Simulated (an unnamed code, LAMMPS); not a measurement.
# Forces in glassy nearly rigid 56SnO2-44SiO2 (mol %) at 1800 K (855 atoms) up the ladder of functionals

What does exact exchange change in glassy nearly rigid 56SnO2-44SiO2 (mol %) at 1800 K (855 atoms)?

Main program and level: unnamed code; Kohn-Sham DFT, PBE, PAW (set soft_1), plane waves.

## (1) The structure

The cell holds 855 atoms: 160 Sn, 125 Si and 570 O. Cell: a = 23.050 Å, b = 23.050 Å, c = 23.050 Å, α = 90.0°, β = 90.0°, γ = 90.0°. 855 atoms (160 Sn, 125 Si, 570 O) placed at random at 4.29 g/cm³, melted at 4000 K for 10 ps at fixed volume with the Morse and Coulomb pair potential with partial charges (Pedone, Malavasi, Menziani, Cormack and Segre, J. Phys. Chem. B 110, 11780 (2006)). Snapshot at the end of a hold of 10 ps at 1800 K and fixed volume.

What the set-up can't give: The network of bonds at the start is that of the classical potential that made the cell, and needn't be the one that DFT or experiment would give. Sampling is at Γ alone, for a cell whose shortest periodic width is 23 Å.

## (2) The classical run that made the cell

A classical potential supplies the starting structure, since it reaches far longer times than DFT.

This step: classical MD, Morse and Coulomb pair potential with partial charges (Pedone, Malavasi, Menziani, Cormack and Segre, J. Phys. Chem. B 110, 11780 (2006)) (LAMMPS 22 Jul 2025 - Update 4).

Input file in.lmp:

```
# melt-quench of Sn160Si125O570
units metal
atom_style charge
boundary p p p
region box block 0 23.0499 0 23.0499 0 23.0499
create_box 3 box
mass 1 118.7100   # Sn
mass 2 28.0850   # Si
mass 3 15.9990   # O
create_atoms 1 random 160 877216 NULL overlap 1.5 maxtry 2000
create_atoms 2 random 125 877223 NULL overlap 1.5 maxtry 2000
create_atoms 3 random 570 877230 NULL overlap 1.5 maxtry 2000
pair_style hybrid/overlay pedone 5.5 coul/long 8.0
pair_coeff * * coul/long
pair_coeff 1 3 pedone 0.079400 2.156770 2.633076 3   # Sn-O
pair_coeff 2 3 pedone 0.340554 2.006700 2.100000 1   # Si-O
pair_coeff 3 3 pedone 0.042395 1.379316 3.618701 22   # O-O
set type 1 charge 2.4
set type 2 charge 2.4
set type 3 charge -1.2
kspace_style pppm 1.0e-4
neigh_modify delay 0 every 1 check yes
thermo_style custom step time temp pe press density
thermo_modify norm yes
timestep 0.002
thermo 100
min_style cg
minimize 1e-4 1e-4 200 2000
reset_timestep 0
velocity all create 4000 877217 mom yes dist gaussian
fix lim all nve/limit 0.05
fix lan all langevin 4000 4000 0.2 877218 zero yes
thermo 500
run 1000 post no
# [... 22 lines left out ...]
thermo 1666
fix md all npt temp 300 300 0.2 iso 0 0 2
run 5000 post no
unfix md
thermo 100
min_style cg
minimize 0 1e-3 2000 20000
write_dump all custom glass.dump id type xs ys zs modify sort id
```

On the command line:

```
lmp -in in.lmp -log none -nocite
```

Numbers of over 12 decimals in the logs are rounded to 6 here.

Output:

```text
LAMMPS (22 Jul 2025 - Update 4)
Created orthogonal box = (0 0 0) to (23.0499 23.0499 23.0499)
Created 160 atoms
Created 125 atoms
Created 570 atoms
PPPM initialization ...
  G vector (1/distance) = 0.37723864
  grid = 24 24 24
  estimated relative force accuracy = 8.4192489e-05
   Step          Time           Temp          PotEng         Press         Density
         0   0              0              0.65087495     790541.06      4.2879922
       100   0.2            0             -15.949517     -10868.715      4.2879922
       118   0.236          0             -15.998041     -7854.6747      4.2879922
Loop on 1 MPI rank(s) for 118 steps with 855 atoms
Minimization stats:
  Stopping criterion = energy tolerance
  Energy initial, next-to-last, final =
     0.650874947813239  -15.9965888890743  -15.9980409060618
  Force two-norm initial, final = 1027.3842 6.8071883
  Iterations, force evaluations = 118 131
[... 30 lines left out ...]
== T1800: mean square displacement over the hold 1.53 A^2
   Step          Time           Temp          PotEng         Press         Density
[... 12 lines left out ...]
Loop on 1 MPI rank(s) for 1500 steps with 855 atoms
   Step          Time           Temp          PotEng         Press         Density
[... 3 lines left out ...]
     21658   43.316         290.60029     -16.129101     -1382.2173      4.4916302
     22500   45             299.10366     -16.130398      2599.3541      4.5019924
Loop on 1 MPI rank(s) for 5000 steps with 855 atoms
   Step          Time           Temp          PotEng         Press         Density
     22500   45             299.10366     -16.130396      2600.4658      4.5019924
     22525   45.05          299.10366     -16.169986      1339.8215      4.5019924
Loop on 1 MPI rank(s) for 25 steps with 855 atoms
Minimization stats:
  Stopping criterion = linesearch alpha is zero
  Energy initial, next-to-last, final =
     -16.1303961845973  -16.1699856137194  -16.1699856137194
  Force two-norm initial, final = 39.012322 0.73486544
  Iterations, force evaluations = 25 81
```

## (3) Plane-wave single point

The first run fixes the reference, at a cutoff of 420 eV.

Input file input.yaml:

```yaml
crystal:
  lattice:
    - [23.0499, 0.0, 0.0]
    - [0.0, 23.0499, 0.0]
    - [0.0, 0.0, 23.0499]
  atoms:
    - { symbol: Sn, position: [0.10666, 0.13265, 0.88837] }
    - { symbol: Sn, position: [0.50841, 0.74366, 0.53229] }
    - { symbol: Sn, position: [0.28249, 0.13984, 0.94891] }
    - { symbol: Sn, position: [0.76386, 0.41775, 0.96141] }
    - { symbol: Sn, position: [0.99516, 0.05807, 0.38923] }
    - { symbol: Sn, position: [0.13421, 0.08609, 0.39541] }
    - { symbol: Sn, position: [0.45531, 0.02968, 0.45461] }
    - { symbol: Sn, position: [0.53157, 0.53538, 0.86686] }
    - { symbol: Sn, position: [0.49858, 0.69439, 0.86829] }
    - { symbol: Sn, position: [0.51868, 0.81901, 0.97098] }
    - { symbol: Sn, position: [0.83042, 0.8768, 0.86363] }
    - { symbol: Sn, position: [0.52955, 0.89434, 0.54599] }
    - { symbol: Sn, position: [0.13989, 0.38134, 0.33488] }
    - { symbol: Sn, position: [0.86561, 0.9141, 0.72423] }
    - { symbol: Sn, position: [0.09682, 0.84766, 0.26287] }
    - { symbol: Sn, position: [0.26894, 0.43796, 0.6344] }
    - { symbol: Sn, position: [0.42277, 0.85419, 0.61833] }
    - { symbol: Sn, position: [0.41408, 0.30571, 0.35671] }
    - { symbol: Sn, position: [0.8206, 0.18646, 0.24722] }
    - { symbol: Sn, position: [0.87461, 0.20211, 0.85968] }
    - { symbol: Sn, position: [0.28882, 0.38552, 0.37889] }
    - { symbol: Sn, position: [0.97754, 0.15145, 0.76198] }
    - { symbol: Sn, position: [0.19931, 0.5195, 0.34416] }
    - { symbol: Sn, position: [0.65077, 0.77946, 0.64714] }
    - { symbol: Sn, position: [0.02252, 0.50043, 0.68488] }
    - { symbol: Sn, position: [0.38932, 0.08252, 0.36631] }
    - { symbol: Sn, position: [0.67268, 0.61581, 0.3915] }
    - { symbol: Sn, position: [0.94464, 0.69799, 0.53117] }
    - { symbol: Sn, position: [0.65534, 0.19891, 0.07198] }
    - { symbol: Sn, position: [0.91423, 0.09372, 0.26892] }
    - { symbol: Sn, position: [0.72603, 0.4457, 0.50732] }
    - { symbol: Sn, position: [0.3499, 0.54822, 0.27781] }
    [... 817 atom lines left out ...]
    - { symbol: O, position: [0.65776, 0.96761, 0.64225] }
    - { symbol: O, position: [0.62538, 0.91421, 0.93063] }
    - { symbol: O, position: [0.54209, 0.05545, 0.44956] }
    - { symbol: O, position: [0.85767, 0.10566, 0.52634] }
    - { symbol: O, position: [0.96656, 0.75118, 0.97318] }
    - { symbol: O, position: [0.88589, 0.29953, 0.75638] }
kpoints:
  mp_grid: { grid: [1, 1, 1] }
hamiltonian:
  xc: pbe
  pseudopotentials: { kind: paw, paw: { folder: soft_1 } }
scf:
  occupations: { method: fermi_dirac, width: 0.155 }
output:
  forces: true
  stress: true
  populations: true
  dos:
    method: { smearing: { sigma: 0.08 } }
    de: 0.1
    projected: { site_lists: { O: [O], Si: [Si], Sn: [Sn] } }
  eigenvalues: true
  write_density: true
  write_potential: true
  volumetric_format: npy
```

On the command line:

```
dft run input.yaml --threads 32 --pin off --max-ram 143360MiB --backend cuda --events-out ev --progress --plain --runs-dir out
```

Output:

```text
band count auto-derived: 4016 (N_el = 6160.0; filled up to band 3080; 3935 by the electrons, moments and atoms)
Engine: dft, aarch64-unknown-linux-gnu
Pseudopotentials: kind: paw
Pseudopotential: Sn, paw, valence charge 14, recommended cutoff 420 eV (normal), soft_1/Sn.paw
Pseudopotential: Si, paw, valence charge 4, recommended cutoff 420 eV (normal), soft_1/Si.paw
Pseudopotential: O, paw, valence charge 6, recommended cutoff 420 eV (normal), soft_1/O.paw
[... 5 lines on functional and potentials left out ...]
device memory: the entry about to start is reckoned to put 89.9 GiB on a device that reports 182.5 GiB free
GPU FFT provider: cuFFT
GPU libraries: cuBLAS 13.8.1, cuFFT 12.4.0, cuSOLVER 12.3.2
GPU matrix products: emulated (plane waves: as basis.precision tells), large ones in fixed point in workspaces of 1.00 GiB
Crystal: 855 atoms, lattice volume = 12246.363 Å³
Basis set: ecut = 420 eV, 239553 PW (Γ), exchange–correlation on 320×320×320 points (8 copies of the dense FFT grid, shifted against one another)
Bands: 4016, of which v1, the nominal top of the filled ones, is band 3080 counted from 1 (3079 counted from 0)
Symmetry: 1 space group operations
Space group: P1 (ITA 1), of the structure as read, at distance tolerance 2.3e-4 Å
k-points: 1
[... 7 lines on functional and potentials left out ...]
Initial density: superposition of atomic densities (chi_scale 0.1, normalization cell, long waves 51 % of neutral atoms (reshape's long-wave potential 1.51 eV rms, cloud 2.05 Å wide))
Initial wavefunctions: pseudopotential atomic-orbital guess
GPU buffer pool allocated for 4096000 grid points (all kernels)
GPU transforms: local potential and band sums: pruned to the plane-wave sphere, on 160×160×160
GPU projectors: on the FFT box's points about the atoms, with room for 5454485 of them (16 bands a pass); a geometry past the room, sums that fail their trial, or a want of GPU memory keeps the tables, and a block in half precision can take them where they are the faster
Functional: x = pbe(κ = 0.804, μ = 0.219515), c = pbe(β = 0.066725)
SCF iter   1: F=—  HF=-1367095.443309 eV  |F-HF|=—  |Δ(HF+E_count)|=         —  Δρ=9.53e-2  dr2=1.13e3  ethr=3.10e-3  ⟨swp⟩=5.0  Hψ=16838  notcnv=0  defer=751
preconditioner: auto → LDOS  [metal: Δε(μ)=0.090 eV  Ē_g=18.790 eV  σ=0.155 eV  W_gap=0.14  n_scr=2944 (ndim 8)  ℏωp=26.3 eV  f_vac=0.087  D(μ)=29.76/eV (n_scr^D=56)  β→1.0]
SCF iter   2: F=—  HF=-1367566.154762 eV  |F-HF|=—  |Δ(HF+E_count)|=    4.71e2  Δρ=1.75e-1  dr2=5.09e3  ethr=3.10e-3  ⟨swp⟩=5.0  Hψ=11176  notcnv=0  defer=749  recentre
SCF iter   3: F=—  HF=-1366824.801289 eV  |F-HF|=—  |Δ(HF+E_count)|=    7.41e2  Δρ=2.91e-2  dr2=1.28e2  ethr=3.10e-3  ⟨swp⟩=4.0  Hψ=10495  notcnv=0  defer=525
SCF iter   4: F=—  HF=-1366866.934123 eV  |F-HF|=—  |Δ(HF+E_count)|=    4.21e1  Δρ=5.11e-2  dr2=1.10e3  ethr=2.08e-3  ⟨swp⟩=3.0  Hψ=7158  notcnv=0  defer=741  recentre
SCF iter   5: F=—  HF=-1366806.753912 eV  |F-HF|=—  |Δ(HF+E_count)|=    6.02e1  Δρ=9.98e-3  dr2=2.15e1  ethr=2.08e-3  ⟨swp⟩=2.0  Hψ=7786  notcnv=0  defer=689
SCF iter   6: F=—  HF=-1366805.214083 eV  |F-HF|=—  |Δ(HF+E_count)|=    1.54e0  Δρ=1.16e-2  dr2=3.71e1  ethr=3.49e-4  ⟨swp⟩=2.0  Hψ=7162  notcnv=0  defer=705
SCF iter   7: F=—  HF=-1366804.105632 eV  |F-HF|=—  |Δ(HF+E_count)|=    1.11e0  Δρ=3.88e-3  dr2=4.13e0  ethr=3.49e-4  ⟨swp⟩=2.0  Hψ=4858  notcnv=0  defer=699
SCF iter   8: F=—  HF=-1366803.872567 eV  |F-HF|=—  |Δ(HF+E_count)|=   2.33e-1  Δρ=2.12e-3  dr2=1.30e0  ethr=6.71e-5  ⟨swp⟩=2.0  Hψ=3430  notcnv=0  defer=699
SCF iter   9: F=—  HF=-1366803.813282 eV  |F-HF|=—  |Δ(HF+E_count)|=   5.93e-2  Δρ=1.20e-3  dr2=4.61e-1  ethr=2.11e-5  ⟨swp⟩=2.0  Hψ=5043  notcnv=0  defer=699
SCF iter  10: F=—  HF=-1366803.753376 eV  |F-HF|=—  |Δ(HF+E_count)|=   5.99e-2  Δρ=7.64e-4  dr2=1.31e-1  ethr=7.48e-6  ⟨swp⟩=2.0  Hψ=6361  notcnv=0  defer=725
[...]
SCF iter  13: F=—  HF=-1366803.739563 eV  |F-HF|=—  |Δ(HF+E_count)|=   3.20e-2  Δρ=2.28e-4  dr2=8.99e-3  ethr=3.60e-7  ⟨swp⟩=2.0  Hψ=5051  notcnv=0  defer=725
SCF iter  14: F=—  HF=-1366803.754694 eV  |F-HF|=—  |Δ(HF+E_count)|=   1.51e-2  Δρ=8.38e-5  dr2=1.33e-3  ethr=1.46e-7  ⟨swp⟩=2.0  Hψ=5048  notcnv=0  defer=725
SCF iter  15: F=—  HF=-1366803.738863 eV  |F-HF|=—  |Δ(HF+E_count)|=   1.58e-2  Δρ=4.54e-5  dr2=3.45e-4  ethr=2.15e-8  ⟨swp⟩=2.0  Hψ=5063  notcnv=0  defer=725
SCF iter  16: F=—  HF=-1366803.766995 eV  |F-HF|=—  |Δ(HF+E_count)|=   2.81e-2  Δρ=2.04e-5  dr2=6.17e-5  ethr=5.60e-9  ⟨swp⟩=2.0  Hψ=5770  notcnv=0  defer=727
SCF iter  17: F=—  HF=-1366803.765464 eV  |F-HF|=—  |Δ(HF+E_count)|=   1.53e-3  Δρ=9.51e-6  dr2=1.00e-5  ethr=1.00e-9  ⟨swp⟩=2.0  Hψ=6360  notcnv=0  defer=727
SCF iter  18: F=—  HF=-1366803.765465 eV  |F-HF|=—  |Δ(HF+E_count)|=   1.78e-6  Δρ=5.81e-6  dr2=4.00e-6  ethr=1.63e-10  ⟨swp⟩=2.0  Hψ=5041  notcnv=0  defer=727
SCF iter  19: F=—  HF=-1366803.765466 eV  |F-HF|=—  |Δ(HF+E_count)|=   4.17e-7  Δρ=3.98e-6  dr2=2.08e-6  ethr=6.49e-11  ⟨swp⟩=2.0  Hψ=5060  notcnv=0  defer=727
SCF iter  20: F=—  HF=-1366803.765466 eV  |F-HF|=—  |Δ(HF+E_count)|=   9.20e-8  Δρ=2.32e-6  dr2=7.32e-7  ethr=3.38e-11  ⟨swp⟩=2.0  Hψ=5054  notcnv=0  defer=727
SCF iter  21: F=—  HF=-1366803.765466 eV  |F-HF|=—  |Δ(HF+E_count)|=   1.19e-8  Δρ=1.45e-6  dr2=2.77e-7  ethr=1.19e-11  ⟨swp⟩=3.0  Hψ=5044  notcnv=0  defer=727
SCF iter  22: F=-1366803.765466 eV  HF=-1366803.765466 eV  |F-HF|=4.42e-8  |Δ(HF+E_count)|=   1.35e-8  Δρ=7.68e-7  dr2=7.97e-8  ethr=1.62e-12  ⟨swp⟩=19.0  Hψ=35642  notcnv=0
SCF 1 converged in 22 iterations: F = -1366803.765466 eV  dr2 = 7.97e-8
  greatest PAW one-centre occupation: 0.997 electrons in one spin orbital (limit 2), on the Sn atom at site 152 (counted from 0), in its partial waves of l = 2
WARN: The input density's exchange-correlation potential varies sharply where the density is thin. Do not read a vacuum level from v_tot or v_xc, or from such a field of the output density. On a cell that repeats whose density bears no net charge and no dipole along the vacuum's axis use v_es (v_loc + v_h of the components); [...]
SCF converged after 22 iterations
Free energy (F): -1366803.765466 eV
Harris-Foulkes:  -1366803.765466 eV  (|F-HF|=4.42e-8)
Internal energy: -1366800.215647 eV  (E = F + TS)
E sigma→0 (E₀):  -1366801.990556 eV
Entropy (-TS):   -3.549819 eV (-4.152 meV/atom)
Fermi energy:    5.868125 eV
--- Per-component energies (eV) ---
  E_band       = -33845.863763
  E_kinetic    = 129444.353995
  E_local      = -538645.460187  (includes V_loc(G=0)·N_el)
  E_nonlocal   = 55973.957127
  E_hartree    = 233981.330992
  E_xc         = -67808.105296
  E_vxc        = -70676.511974  (∫ρ·V_xc dr)
  E_paw        = -856754.675902  (= ΣΔE_a)
  E_vpaw       = -77905.364468  (= ΣTr[D̂ρ^β])
  E_aug_tail   = 0.495710  (compensation charges beyond the density's cutoff)
  E_ewald      = -322992.112085
  E_smearing   = -3.549819  (= −TS)
  E_closure    = 0.000000  (closes the sum)
  Σ components = -1366803.765466   (vs F -1366803.765466, Δ=0.00e0)
--- Forces (eV/Å), atoms counted from 1 ---
[... 855 lines of forces left out ...]
  max |Σ_I F_I| component: 8.83e-5 eV/Å
--- Stress (GPa, compression-positive) ---
        3.989512       0.639051       0.198506
        0.639050       5.400284       0.729035
        0.198507       0.729036       3.782815
  P = ⅓ Tr σ = 4.3909 GPa (43.909 kbar)
--- Band table (eV) ---
[... left out ...]
--- Löwdin populations: 855 sites ---
  site symbol       q [e]
[... 855 lines, one an atom, left out ...]
  spilling = 0.007856 (of n_electrons = 6160.000000)
```

The job ended after 48 s (1 × NVIDIA GB200 with 32 threads of Arm Neoverse V2, shared host; peak memory 10 GiB).

In the SCF lines HF is the Harris–Foulkes energy and dr2 the Hartree energy of the density residual, in eV; the loop may stop once dr2 is under the threshold and the program's other checks hold. Hψ counts applications of the Hamiltonian.

That memory is the host's; the program planned up to 89.9 GiB on the GPU. Forces of this run were stored rounded, and per-atom blocks of the log weren't kept.

The program notes that the exchange-correlation potential is rough where the density is thin.

The run gave:

```yaml
free_energy: -1366803.7655 eV
free_energy_per_atom: -1598.6009 eV/atom
scf_cycles: 22
pressure: 4.391 GPa
r_m_s_force_component: 2.344 eV/Å
longest_force: 14.14 eV/Å
fermi_energy: 5.868 eV
levels_partly_filled_by_over_2_per_cent: 33
spilling_of_the_projection: 0.007856
```

The r.m.s. force component of 2.3 eV/Å and the pressure of 4.4 GPa set the scale for the differences below.

## (4) Functional r2SCAN (500 eV)

The meta-GGA r2SCAN uses the kinetic energy density as well as the density and its gradient. Besides, the cutoff goes from 420 to 500 eV.

This step: Kohn-Sham DFT, r2SCAN, PAW (set soft_1), plane waves (unnamed code).

Edit input.yaml of step 3 so:

```diff
@@ -10,3 +10,3 @@
 hamiltonian:
-  xc: pbe
+  xc: r2scan
   pseudopotentials: { kind: paw, paw: { folder: soft_1 } }
@@ -23,4 +23 @@
   eigenvalues: true
-  write_density: true
-  write_potential: true
-  volumetric_format: npy
```

Output:

```text
[...]
GPU FFT provider: cuFFT
GPU libraries: cuBLAS 13.8.1, cuFFT 12.4.0, cuSOLVER 12.3.2
[...]
Crystal: 855 atoms, lattice volume = 12246.363 Å³
Basis set: ecut = 500 eV, 311017 PW (Γ), exchange–correlation on 720×720×720 points (64 copies of the dense FFT grid, shifted against one another)
Bands: 4016, of which v1, the nominal top of the filled ones, is band 3080 counted from 1 (3079 counted from 0)
Symmetry: 1 space group operations
[...]
k-points: 1
[...]
GPU buffer pool allocated for 5832000 grid points (all kernels)
[...]
SCF iter   1: F=—  HF=-1370467.610720 eV  |F-HF|=—  |Δ(HF+E_count)|=         —  Δρ=9.61e-2  dr2=1.13e3  dr2_τ=1.21e2  ethr=3.10e-3  ⟨swp⟩=5.0  Hψ=17353  notcnv=0  defer=767
[...]
SCF iter  21: F=—  HF=-1370263.102644 eV  |F-HF|=—  |Δ(HF+E_count)|=   5.75e-8  Δρ=1.24e-6  dr2=2.19e-7  dr2_τ=1.31e-8  ethr=1.25e-11  ⟨swp⟩=2.0  Hψ=5214  notcnv=0  defer=742
SCF iter  22: F=-1370263.102644 eV  HF=-1370263.102644 eV  |F-HF|=6.47e-8  |Δ(HF+E_count)|=   1.26e-8  Δρ=7.74e-7  dr2=8.62e-8  dr2_τ=3.95e-9  ethr=1.62e-12  ⟨swp⟩=17.0  Hψ=21992  notcnv=0
SCF 1 converged in 22 iterations: F = -1370263.102644 eV  dr2 = 8.62e-8
[...]
SCF converged after 22 iterations
Free energy (F): -1370263.102644 eV
[...]
Internal energy: -1370260.839968 eV  (E = F + TS)
E sigma→0 (E₀):  -1370261.971306 eV
Entropy (-TS):   -2.262676 eV (-2.646 meV/atom)
Fermi energy:    5.732129 eV
[...]
Σ components = -1370263.102644   (vs F -1370263.102644, Δ=0.00e0)
--- Forces (eV/Å), atoms counted from 1 ---
[... 855 lines of forces left out ...]
  max |Σ_I F_I| component: 6.63e-5 eV/Å
--- Stress (GPa, compression-positive) ---
       -1.760796       0.605473       0.235360
        0.605473      -0.550206       0.714667
        0.235360       0.714668      -1.997408
  P = ⅓ Tr σ = -1.4361 GPa (-14.361 kbar)
--- Band table (eV) ---
[... left out ...]
--- Löwdin populations: 855 sites ---
  site symbol       q [e]
[... 855 lines, one an atom, left out ...]
  spilling = 0.008040 (of n_electrons = 6160.000000)
```

Run time: 69 s. Hardware: 1 × NVIDIA GB200 with 32 threads; peak memory 12 GiB.

That memory is the host's; the program planned up to 117 GiB on the GPU.

Forces differ from the reference by 154 meV/Å r.m.s., 6.6 % of their size; the pressure by -5.8 GPa. It took 69 s and 22 cycles; the reference's time can't be set against it, since the two runs asked for unlike analyses.

[end of part 1 of 3]

[Logs are printed without paths, hosts, clocks, repeated set-up lines and the standing remarks that a program may print on its own settings, such as how far it seeks lower states.]

[Hosts, paths, dates, database ids (printed as entryN), source tags and the programs' standing remarks are cut or masked in the printed files.]
